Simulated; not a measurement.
**What goes wrong in a band-gap calculation: LiTaO3 (R3c)**

How do typical input mistakes show in the output? The test case is LiTaO3 (R3c).

Main program and level: unnamed code; DFT, LDA, plane waves, PAW.

### Step 1. Starting point

The structure is trigonal, space group R3c (No. 161). Conventional cell: a = 5.154 Å, b = 5.154 Å, c = 13.783 Å, α = 90.00°, β = 90.00°, γ = 120.00°. Nearest to Li lie 6 O at 2.04 to 2.31 Å. Nearest to Ta lie 6 O at 1.91 to 2.07 Å. Nearest to O lie 2 Ta at 1.91 to 2.07 Å and 2 Li at 2.04 to 2.31 Å. Farther neighbours and most contacts between anions are not listed.

The cell and positions come from the Crystallography Open Database and are kept as given unless a step says otherwise. Spin-orbit coupling is left out unless a step names it. The default PAW set here is soft_2. Its files were made with PBE.

### Step 2. The sound run: LDA bands

The cheap functional maps the bands first; the places of the edges decide which points the dearer methods must see.

The input, input.yaml:

```yaml
crystal:
  lattice:
    - [2.577, 1.4878316437, 4.5943333333]
    - [-2.577, 1.4878316437, 4.5943333333]
    - [0.0, -2.9756632874, 4.5943333333]
  atoms:
    - { symbol: Li, position: [0.2808, 0.2808, 0.2808] }
    - { symbol: Li, position: [0.7808, 0.7808, 0.7808] }
    - { symbol: Ta, position: [0.0009, 0.0009, 0.0009] }
    - { symbol: Ta, position: [0.5009, 0.5009, 0.5009] }
    - { symbol: O, position: [0.11927, 0.3637, 0.72643] }
    - { symbol: O, position: [0.72643, 0.11927, 0.3637] }
    - { symbol: O, position: [0.3637, 0.72643, 0.11927] }
    - { symbol: O, position: [0.22643, 0.8637, 0.61927] }
    - { symbol: O, position: [0.8637, 0.61927, 0.22643] }
    - { symbol: O, position: [0.61927, 0.22643, 0.8637] }
kpoints:
  mp_grid: { grid: [6, 6, 6] }
  band_path:
    path:
      - [[0.0, 0.0, 0.0], [-0.5, -0.5, -0.5], [-0.5, -0.23658182, -0.76341818]]
      - [[-0.23658182, 0.23658182, -0.5], [0.0, 0.0, -0.5], [0.0, 0.0, 0.0], [0.0, 0.36829091, -0.36829091]]
      - [[-0.36829091, 0.0, -0.63170909], [-0.5, 0.0, -0.5], [0.0, 0.0, 0.0]]
    npoints: 10
hamiltonian:
  xc: lda
scf:
  occupations: { method: fermi_dirac, width: 0.02 }
  n_extra_bands: 7
output:
  eigenvalues: true
  write_density: true
  write_potential: true
  elf: true
  volumetric_format: npy
```

On the command line:

```sh
$ dft run input.yaml --threads 3 --pin off --max-ram 92160MiB --backend cuda --events-out ev --progress --plain --runs-dir out --devices 1 --max-vram 13GiB
```

Numbers of over 12 decimals in the logs are rounded to 6 here.

What it wrote:

```text
scf.n_extra_bands = 7 over 34 filled bands (N_el = 68.0): the run solves 41 bands
GPUs: using 1 of 1 available (devices: 1).
Engine: dft, x86_64-unknown-linux-gnu
Pseudopotentials: kind: paw
Pseudopotential: Li, paw, valence charge 3, recommended cutoff 420 eV (normal), Li.paw
Pseudopotential: Ta, paw, valence charge 13, recommended cutoff 420 eV (normal), Ta.paw
Pseudopotential: O, paw, valence charge 6, recommended cutoff 420 eV (normal), O.paw
Functional definition: SPW92
  exchange = slater_x
  correlation = pw_c
device memory: the entry about to start is reckoned to put 2.3 GiB on a device that reports 48.2 GiB free (of which the cap on the GPU budget leaves the run 13.0 GiB)
GPU FFT provider: cuFFT
GPU libraries: cuBLAS 13.8.2, cuFFT 12.4.0, cuSOLVER 12.3.4
Crystal: 10 atoms, lattice volume = 105.692 Å³
Basis set: ecut = 420 eV, 2079 PW (Γ)
Bands: 41, of which v1, the nominal top of the filled ones, is band 34 counted from 1 (33 counted from 0)
Symmetry: 6 space group operations
Space group: R3c (ITA 161), of the structure as read, at distance tolerance 4.7e-5 Å
k-points: 32 of 216 (time reversal used)
Non-local potential: Li, projectors of the file, l = 0: 3, l = 1: 2, l = 2: 1
Non-local potential: Ta, projectors of the file, l = 0: 3, l = 1: 2, l = 2: 2, l = 3: 1
Non-local potential: O, projectors of the file, l = 0: 2, l = 1: 2, l = 2: 1
PAW form: soft (Blöchl's): semilocal exchange-correlation on the pseudo side does not see the compensation charge
PAW frozen core: Ta, regenerated for the run's functional, and the local potential with it (the file was generated under x = pbe(κ = 0.804, μ = 0.219515), c = pbe(β = 0.066725))
PAW frozen core: O, regenerated for the run's functional, and the local potential with it (the file was generated under x = pbe(κ = 0.804, μ = 0.219515), c = pbe(β = 0.066725))
PAW one-centre angular grid: Li, 110 points (default); XC on 64 Gauss nodes
PAW one-centre angular grid: Ta, 590 points (default); XC on 64 Gauss nodes
PAW one-centre angular grid: O, 110 points (default); XC on 64 Gauss nodes
Initial density: superposition of atomic densities (neutral atoms: chi_scale 0, normalization atom), corrected by the library's trained network
Initial wavefunctions: pseudopotential atomic-orbital guess
GPU buffer pool allocated for 64000 grid points (all kernels)
GPU transforms: local potential and band sums: pruned to the plane-wave sphere, on 40×40×40
Functional: x = slater, c = lda
SCF iter   1: F=—  HF=-23112.874933 eV  |F-HF|=—  |Δ(HF+E_count)|=         —  Δρ=2.06e-2  dr2=4.30e-1  ethr=1.77e-3  ⟨swp⟩=7.1  Hψ=5853  notcnv=0
preconditioner: auto → Resta (q_TF=auto, 2.535 Å⁻¹)  ε∞=6.1  [insulator: Δε(μ)=3.482 eV  Ē_g=11.037 eV  σ=0.020 eV  W_gap=1.00  n_scr=26 (ndim 8)  ℏωp=25.0 eV  f_vac=0.018  D(μ)=0.00/eV (n_scr^D=0)  ε∞_Penn≈6.1]
SCF iter   2: F=—  HF=-23112.772767 eV  |F-HF|=—  |Δ(HF+E_count)|=   1.02e-1  Δρ=6.21e-3  dr2=1.78e-2  ethr=6.33e-4  ⟨swp⟩=2.5  Hψ=2355  notcnv=0  defer=32
SCF iter   3: F=—  HF=-23112.767240 eV  |F-HF|=—  |Δ(HF+E_count)|=   5.53e-3  Δρ=2.36e-3  dr2=3.07e-3  ethr=2.62e-5  ⟨swp⟩=2.0  Hψ=2193  notcnv=0  defer=32
SCF iter   4: F=—  HF=-23112.766177 eV  |F-HF|=—  |Δ(HF+E_count)|=   1.06e-3  Δρ=4.83e-4  dr2=2.12e-4  ethr=4.51e-6  ⟨swp⟩=2.1  Hψ=1405  notcnv=0  defer=32
SCF iter   5: F=—  HF=-23112.765877 eV  |F-HF|=—  |Δ(HF+E_count)|=   3.00e-4  Δρ=7.57e-5  dr2=7.42e-6  ethr=3.12e-7  ⟨swp⟩=2.0  Hψ=1759  notcnv=0  defer=32
SCF iter   6: F=—  HF=-23112.766031 eV  |F-HF|=—  |Δ(HF+E_count)|=   1.54e-4  Δρ=1.73e-5  dr2=4.57e-7  ethr=1.09e-8  ⟨swp⟩=2.4  Hψ=2047  notcnv=0  defer=32
SCF iter   7: F=-23112.766031 eV  HF=-23112.766031 eV  |F-HF|=3.03e-9  |Δ(HF+E_count)|=   1.01e-9  Δρ=4.16e-6  dr2=1.83e-8  ethr=1.47e-10  ⟨swp⟩=8.2  Hψ=3757  notcnv=0
SCF 1 converged in 7 iterations: F = -23112.766031 eV  dr2 = 1.83e-8
[...]
device memory: the entry about to start is reckoned to put 2.4 GiB on a device that reports 46.7 GiB free (of which the cap on the GPU budget leaves the run 13.0 GiB)
NSCF: frozen V_eff on 73 k-points
SCF converged after 7 iterations
Free energy (F): -23112.766031 eV
Harris-Foulkes:  -23112.766031 eV  (|F-HF|=3.03e-9)
Internal energy: -23112.766031 eV  (E = F + TS)
E sigma→0 (E₀):  -23112.766031 eV
Fermi energy:    9.211547 eV
--- Per-component energies (eV) ---
  E_band       = -607.173829
  E_kinetic    = 1816.851738
  E_local      = -4002.343802  (includes V_loc(G=0)·N_el)
  E_nonlocal   = 273.767224
  E_hartree    = 1389.490501
  E_xc         = -888.485712
  E_vxc        = -993.340719  (∫ρ·V_xc dr)
  E_paw        = -17218.735818  (= ΣΔE_a)
  E_vpaw       = -481.106751  (= ΣTr[D̂ρ^β])
  E_aug_tail   = 0.015459  (compensation charges beyond the density's cutoff)
  E_ewald      = -4484.424955
  E_core_change = 1.099334  (= ΣΔE_core)
  E_smearing   = -0.000000  (= −TS)
  E_closure    = -0.000000  (closes the sum)
  Σ components = -23112.766031   (vs F -23112.766031, Δ=0.00e0)
--- Band table (eV; the first three rows and the last of 32) ---
  k-point 0: bands = [... 30 lower, 6.8224, 6.9412, 7.2943, 7.2943, 11.0900, 11.0900, 11.4428, 13.1786, ... 3 higher]
  k-point 1: bands = [... 30 lower, 6.9317, 6.9933, 7.1624, 7.2319, 11.2240, 11.2476, 11.5927, 13.1882, ... 3 higher]
  k-point 2: bands = [... 30 lower, 6.8825, 6.9760, 7.1032, 7.2094, 11.5233, 11.6498, 12.1027, 12.8286, ... 3 higher]
  k-point 31: bands = [... 30 lower, 7.0102, 7.0102, 7.0102, 7.0102, 12.4671, 12.4671, 12.7705, 12.7705, ... 3 higher]
```

Run time: 13 s. Hardware: 1 × NVIDIA H100 80GB HBM3 (shared by 6 runs) with 3 threads of AMD EPYC 7R13 (Zen 3), shared host; peak memory 0.94 GiB.

In the SCF lines HF is the Harris–Foulkes energy and dr2 the Hartree energy of the density residual, in eV; the loop may stop once dr2 is under the threshold and the program's other checks hold. Hψ counts applications of the Hamiltonian.

Numbers from this step:

| Quantity | Value |
| --- | --- |
| filled bands | 34 |
| gap | 3.775 eV |
| valence top at | k = (-0.150, -0.150, -0.150) |
| conduction bottom at | Γ |
| least direct gap | 3.796 eV |

The gap is indirect, with the least direct gap 0.02 eV higher.

### Step 3. Faulty input 1

input.yaml, the sections that differ from step 2:

```yaml
kpoints:
  mp_grid: { grid: [6, 6, 6] }
  band_path:
    path:
      - [0.0, 0.0, 0.0]
      - [-0.5, -0.5, -0.5]
      - [-0.5, -0.23658182, -0.76341818]
      - [-0.23658182, 0.23658182, -0.5]
      - [0.0, 0.0, -0.5]
      - [0.0, 0.36829091, -0.36829091]
      - [-0.36829091, 0.0, -0.63170909]
      - [-0.5, 0.0, -0.5]
      - [-0.15, -0.15, -0.15]
    npoints: 1
scf:
  occupations: { method: fermi_dirac, width: 0.05 }
  n_extra_bands: 7
  max_iter: 60
total_charge: 2
# crystal, hamiltonian, output: as in step 2
```

What it wrote:

```text
[...]
GPUs: using 1 of 1 available (devices: 1).
[...]
GPU FFT provider: cuFFT
GPU libraries: cuBLAS 13.8.2, cuFFT 12.4.0, cuSOLVER 12.3.4
Crystal: 10 atoms, lattice volume = 105.692 Å³
Basis set: ecut = 420 eV, 2079 PW (Γ)
Bands: 40, of which v1, the nominal top of the filled ones, is band 33 counted from 1 (32 counted from 0)
[... 1 set-up line left out ...]
[...]
k-points: 32 of 216 (time reversal used)
[...]
GPU buffer pool allocated for 64000 grid points (all kernels)
[...]
SCF iter   1: F=—  HF=-23127.628109 eV  |F-HF|=—  |Δ(HF+E_count)|=         —  Δρ=4.26e-2  dr2=2.70e0  ethr=1.77e-3  ⟨swp⟩=5.7  Hψ=4867  notcnv=0
[...]
SCF iter   8: F=-23126.645490 eV  HF=-23126.645490 eV  |F-HF|=8.67e-9  |Δ(HF+E_count)|=   2.26e-7  Δρ=1.08e-5  dr2=4.42e-8  ethr=1.52e-10  ⟨swp⟩=3.0  Hψ=4231  notcnv=0
SCF 1 converged in 8 iterations: F = -23126.645490 eV  dr2 = 4.42e-8
[...]
NSCF: frozen V_eff on 9 k-points
SCF converged after 8 iterations
Free energy (F): -23126.645490 eV
[...]
Internal energy: -23126.537684 eV  (E = F + TS)
E sigma→0 (E₀):  -23126.591587 eV
Entropy (-TS):   -0.107806 eV (-10.781 meV/atom)
Fermi energy:    6.576568 eV
[...]
--- Band table (eV; the first three rows and the last of 32) ---
  k-point 0: bands = [... 29 lower, 6.3038, 6.3038, 6.4426, 6.7502, 6.7502, 11.0325, 11.0325, 11.3510, ... 3 higher]
  k-point 1: bands = [... 29 lower, 6.2925, 6.4080, 6.4725, 6.6398, 6.6969, 11.1611, 11.1704, 11.4892, ... 3 higher]
  k-point 2: bands = [... 29 lower, 6.3331, 6.3751, 6.4864, 6.5816, 6.6777, 11.4256, 11.5596, 11.9712, ... 3 higher]
  k-point 31: bands = [... 29 lower, 6.1797, 6.4889, 6.4889, 6.4889, 6.4889, 12.3495, 12.3495, 12.5874, ... 3 higher]
```

It took 5 s on 1 × NVIDIA H100 80GB HBM3 (shared by 6 runs) with 3 threads; peak memory 0.93 GiB.

It printed:

```
Fermi energy     : 6.577 eV
gap              : -0.2785 eV
least direct gap : 0 eV
```

What is wrong here?

The run ended normally, though the input holds a fault or crude settings.

The fault: a charged cell. The added or removed charge fills or empties states, and the cell is no longer the neutral crystal; it is another system. The gap by band count reads -0.28 eV (the bands overlap) against 3.77 eV.

### Step 4. Faulty input 2

input.yaml: that of step 3 with these lines changed.

```diff
@@ -33,11 +33,6 @@
 scf:
-  occupations: { method: fermi_dirac, width: 0.05 }
+  occupations: { method: fixed }
   n_extra_bands: 7
-  max_iter: 60
+  max_iter: 3
 output:
   eigenvalues: true
-  write_density: true
-  write_potential: true
-  elf: true
-  volumetric_format: npy
-total_charge: 2
```

What it wrote:

```text
scf.n_extra_bands = 7 over 34 filled bands (N_el = 68.0): the run solves 41 bands
GPUs: using 1 of 1 available (devices: 1).
[... 8 set-up lines left out ...]
device memory: the entry about to start is reckoned to put 2.3 GiB on a device that reports 45.0 GiB free (of which the cap on the GPU budget leaves the run 13.0 GiB)
GPU FFT provider: cuFFT
GPU libraries: cuBLAS 13.8.2, cuFFT 12.4.0, cuSOLVER 12.3.4
Crystal: 10 atoms, lattice volume = 105.692 Å³
Basis set: ecut = 420 eV, 2079 PW (Γ)
Bands: 41, of which v1, the nominal top of the filled ones, is band 34 counted from 1 (33 counted from 0)
[... 2 set-up lines left out ...]
k-points: 32 of 216 (time reversal used)
[... 11 set-up lines left out ...]
GPU buffer pool allocated for 64000 grid points (all kernels)
GPU transforms: local potential and band sums: pruned to the plane-wave sphere, on 40×40×40
[... 1 set-up line left out ...]
SCF iter   1: F=—  HF=-23112.874441 eV  |F-HF|=—  |Δ(HF+E_count)|=         —  Δρ=2.05e-2  dr2=4.25e-1  ethr=1.77e-3  ⟨swp⟩=9.7  Hψ=12090  notcnv=0
preconditioner: auto → Resta (q_TF=auto, 2.535 Å⁻¹)  ε∞=6.1  [insulator: Δε(μ)=3.482 eV  Ē_g=11.037 eV  n_scr=26 (ndim 8)  ℏωp=25.0 eV  f_vac=0.018  ε∞_Penn≈6.1]
SCF iter   2: F=—  HF=-23112.772809 eV  |F-HF|=—  |Δ(HF+E_count)|=   1.02e-1  Δρ=6.14e-3  dr2=1.73e-2  ethr=6.26e-4  ⟨swp⟩=7.8  Hψ=8611  notcnv=0
SCF iter   3: F=—  HF=-23112.767266 eV  |F-HF|=—  |Δ(HF+E_count)|=   5.54e-3  Δρ=2.35e-3  dr2=3.13e-3  ethr=2.54e-5  ⟨swp⟩=5.1  Hψ=7440  notcnv=0
Error: did not converge after 3 iterations: dr2 = 3.13e-3 (threshold 1.00e-7), under the density mixer `msr1`, which `scf.mixing.algorithm: auto` chose by the deck's other keys (type `scf.mixing.algorithm: msr1` to keep it); at k-index 0, counted from 0 in this SCF's own list of k-points, the highest band that the last eigensolve's fill by count filled, 7.317544 eV, and the lowest that it left empty, 11.107019 eV, la [...]
```

Wall time 7.3 s (1 × NVIDIA H100 80GB HBM3 (shared by 6 runs) with 3 threads); peak memory 0.88 GiB.

What is the fault?

The run stopped without converging, so none of its numbers is a property of the system.

The program's message: “Error: did not converge after 3 iterations: dr2 = 3.13e-3 (threshold 1.00e-7), under the density mixer `msr1`, which `scf.mixing.algorithm: auto` chose by the deck's other keys (type `scf.mixing.algor …”

The fault: too few SCF iterations. The loop ends before the density is self-consistent.

### Step 5. Faulty input 3

input.yaml: that of step 4 with these lines changed.

```diff
@@ -33,6 +33,9 @@
 scf:
-  occupations: { method: fixed }
-  n_extra_bands: 7
-  max_iter: 3
+  occupations: { method: fermi_dirac, width: 1.5 }
+  n_extra_bands: 28
 output:
   eigenvalues: true
+  write_density: true
+  write_potential: true
+  elf: true
+  volumetric_format: npy
```

What it wrote:

```text
[...]
GPUs: using 1 of 1 available (devices: 1).
[...]
GPU FFT provider: cuFFT
GPU libraries: cuBLAS 13.8.2, cuFFT 12.4.0, cuSOLVER 12.3.4
Crystal: 10 atoms, lattice volume = 105.692 Å³
Basis set: ecut = 420 eV, 2079 PW (Γ)
Bands: 62, of which v1, the nominal top of the filled ones, is band 34 counted from 1 (33 counted from 0)
[... 1 set-up line left out ...]
[...]
k-points: 32 of 216 (time reversal used)
[...]
GPU buffer pool allocated for 64000 grid points (all kernels)
[...]
SCF iter   1: F=—  HF=-23119.985659 eV  |F-HF|=—  |Δ(HF+E_count)|=         —  Δρ=6.61e-2  dr2=5.90e0  ethr=1.77e-3  ⟨swp⟩=6.7  Hψ=8674  notcnv=0
[...]
SCF iter   7: F=-23118.710784 eV  HF=-23118.710784 eV  |F-HF|=5.97e-10  |Δ(HF+E_count)|=   7.35e-9  Δρ=3.87e-6  dr2=9.54e-9  ethr=1.47e-10  ⟨swp⟩=4.7  Hψ=5948  notcnv=0
SCF 1 converged in 7 iterations: F = -23118.710784 eV  dr2 = 9.54e-9
[...]
SCF converged after 7 iterations
Free energy (F): -23118.710784 eV
[...]
Internal energy: -23101.355068 eV  (E = F + TS)
E sigma→0 (E₀):  -23110.032926 eV
Entropy (-TS):   -17.355716 eV (-1735.572 meV/atom)
Fermi energy:    9.991052 eV
[...]
--- Band table (eV; the first three rows and the last of 32) ---
  k-point 0: bands = [... 30 lower, 6.5671, 6.7226, 6.9939, 6.9939, 11.7033, 11.7033, 12.0024, 13.7230, ... 24 higher]
  k-point 1: bands = [... 30 lower, 6.6675, 6.7374, 6.8635, 6.9355, 11.8166, 11.8427, 12.1565, 13.7049, ... 24 higher]
  k-point 2: bands = [... 30 lower, 6.5908, 6.6976, 6.8078, 6.9095, 12.0934, 12.1935, 12.6318, 13.3299, ... 24 higher]
  k-point 31: bands = [... 30 lower, 6.7232, 6.7232, 6.7232, 6.7232, 12.9790, 12.9790, 13.2813, 13.2813, ... 24 higher]
```

Wall time 11 s (1 × NVIDIA H100 80GB HBM3 (shared by 6 runs) with 3 threads); peak memory 0.93 GiB; 5 s of CPU time.

It printed:

| Property | Result |
| --- | --- |
| Fermi energy | 9.991 eV |
| gap | 4.688 eV |
| least direct gap | 4.709 eV |

Q: What is the fault?

The run ended normally, though the input holds a fault or crude settings.

The fault: smearing of electronvolts. Such a width moves electrons across the gap and changes the density. The gap by band count reads 4.69 eV against 3.77 eV.

### Step 6. Faulty input 4

input.yaml, the sections that differ from step 5:

```yaml
kpoints:
  mp_grid: { grid: [3, 3, 3] }
scf:
  occupations: { method: fermi_dirac, width: 0.02 }
  n_extra_bands: 7
# crystal, hamiltonian, output: as in step 5
```

What it wrote:

```text
[...]
GPUs: using 1 of 1 available (devices: 1).
[...]
GPU FFT provider: cuFFT
GPU libraries: cuBLAS 13.8.2, cuFFT 12.4.0, cuSOLVER 12.3.4
Crystal: 10 atoms, lattice volume = 105.692 Å³
Basis set: ecut = 420 eV, 2079 PW (Γ)
Bands: 41, of which v1, the nominal top of the filled ones, is band 34 counted from 1 (33 counted from 0)
[... 1 set-up line left out ...]
[...]
k-points: 6 of 27 (time reversal used)
[...]
GPU buffer pool allocated for 64000 grid points (all kernels)
[...]
SCF iter   1: F=—  HF=-23112.869076 eV  |F-HF|=—  |Δ(HF+E_count)|=         —  Δρ=2.05e-2  dr2=4.24e-1  ethr=1.77e-3  ⟨swp⟩=7.3  Hψ=1090  notcnv=0
[...]
SCF iter   7: F=-23112.761292 eV  HF=-23112.761292 eV  |F-HF|=1.90e-9  |Δ(HF+E_count)|=   1.08e-8  Δρ=3.93e-6  dr2=1.77e-8  ethr=1.47e-10  ⟨swp⟩=8.5  Hψ=685  notcnv=0
SCF 1 converged in 7 iterations: F = -23112.761292 eV  dr2 = 1.77e-8
[...]
SCF converged after 7 iterations
Free energy (F): -23112.761292 eV
[...]
Internal energy: -23112.761292 eV  (E = F + TS)
E sigma→0 (E₀):  -23112.761292 eV
Fermi energy:    9.192825 eV
[...]
--- Band table (eV; the first three rows and the last of 6) ---
  k-point 0: bands = [... 30 lower, 6.8237, 6.9424, 7.2956, 7.2956, 11.0889, 11.0889, 11.4420, 13.1778, ... 3 higher]
  k-point 1: bands = [... 30 lower, 6.8838, 6.9772, 7.1046, 7.2108, 11.5225, 11.6490, 12.1019, 12.8281, ... 3 higher]
  k-point 2: bands = [... 30 lower, 6.6918, 6.8338, 6.9588, 7.1138, 11.1768, 11.8747, 12.3312, 12.4955, ... 3 higher]
  k-point 5: bands = [... 30 lower, 6.5934, 6.7037, 6.8783, 7.1274, 11.8343, 11.9288, 12.4160, 12.7118, ... 3 higher]
```

Run time: 11 s. Hardware: 1 × NVIDIA H100 80GB HBM3 (shared by 6 runs) with 3 threads; peak memory 0.93 GiB.

It printed:

- Fermi energy: 9.193 eV
- gap: 3.793 eV
- least direct gap: 3.793 eV

Q: What is wrong here?

The run ended normally, though the input holds a fault or crude settings.

The fault: gap read off a coarse mesh, no band path. The gap is then the least over a few points, which may miss the edges; the density is rough too. The gap by band count reads 3.79 eV against 3.77 eV.

### Step 7. Results

- sound run: gap 3.77 eV
- a charged cell: converged, gap -0.28 eV
- too few SCF iterations: not converged
- smearing of electronvolts: converged, gap 4.69 eV
- gap read off a coarse mesh, no band path: converged, gap 3.79 eV

What this shows: 3 of the 4 faulty inputs ran to the end and printed a gap: a normal exit is no proof of a sound input, and warnings, forces and pressure in the log are worth a look. One did no harm to the gap here: gap read off a coarse mesh, no band path.

[Paths, hosts, dates, memory and timing lines, banners, echoed tables and standing remarks are left out of the program output.]

[Logs are printed without paths, hosts, clocks, repeated set-up lines and the standing remarks that a program may print on its own settings, such as how far it seeks lower states.]

[Runs of the session that timed out or met a known fault of the program may be left out.]

[Cells called generated may have been cut or substituted from an entry of the Crystallography Open Database or the Materials Project.]

[Hosts, paths, dates, database ids (printed as entryN), source tags and the programs' standing remarks are cut or masked in the printed files.]
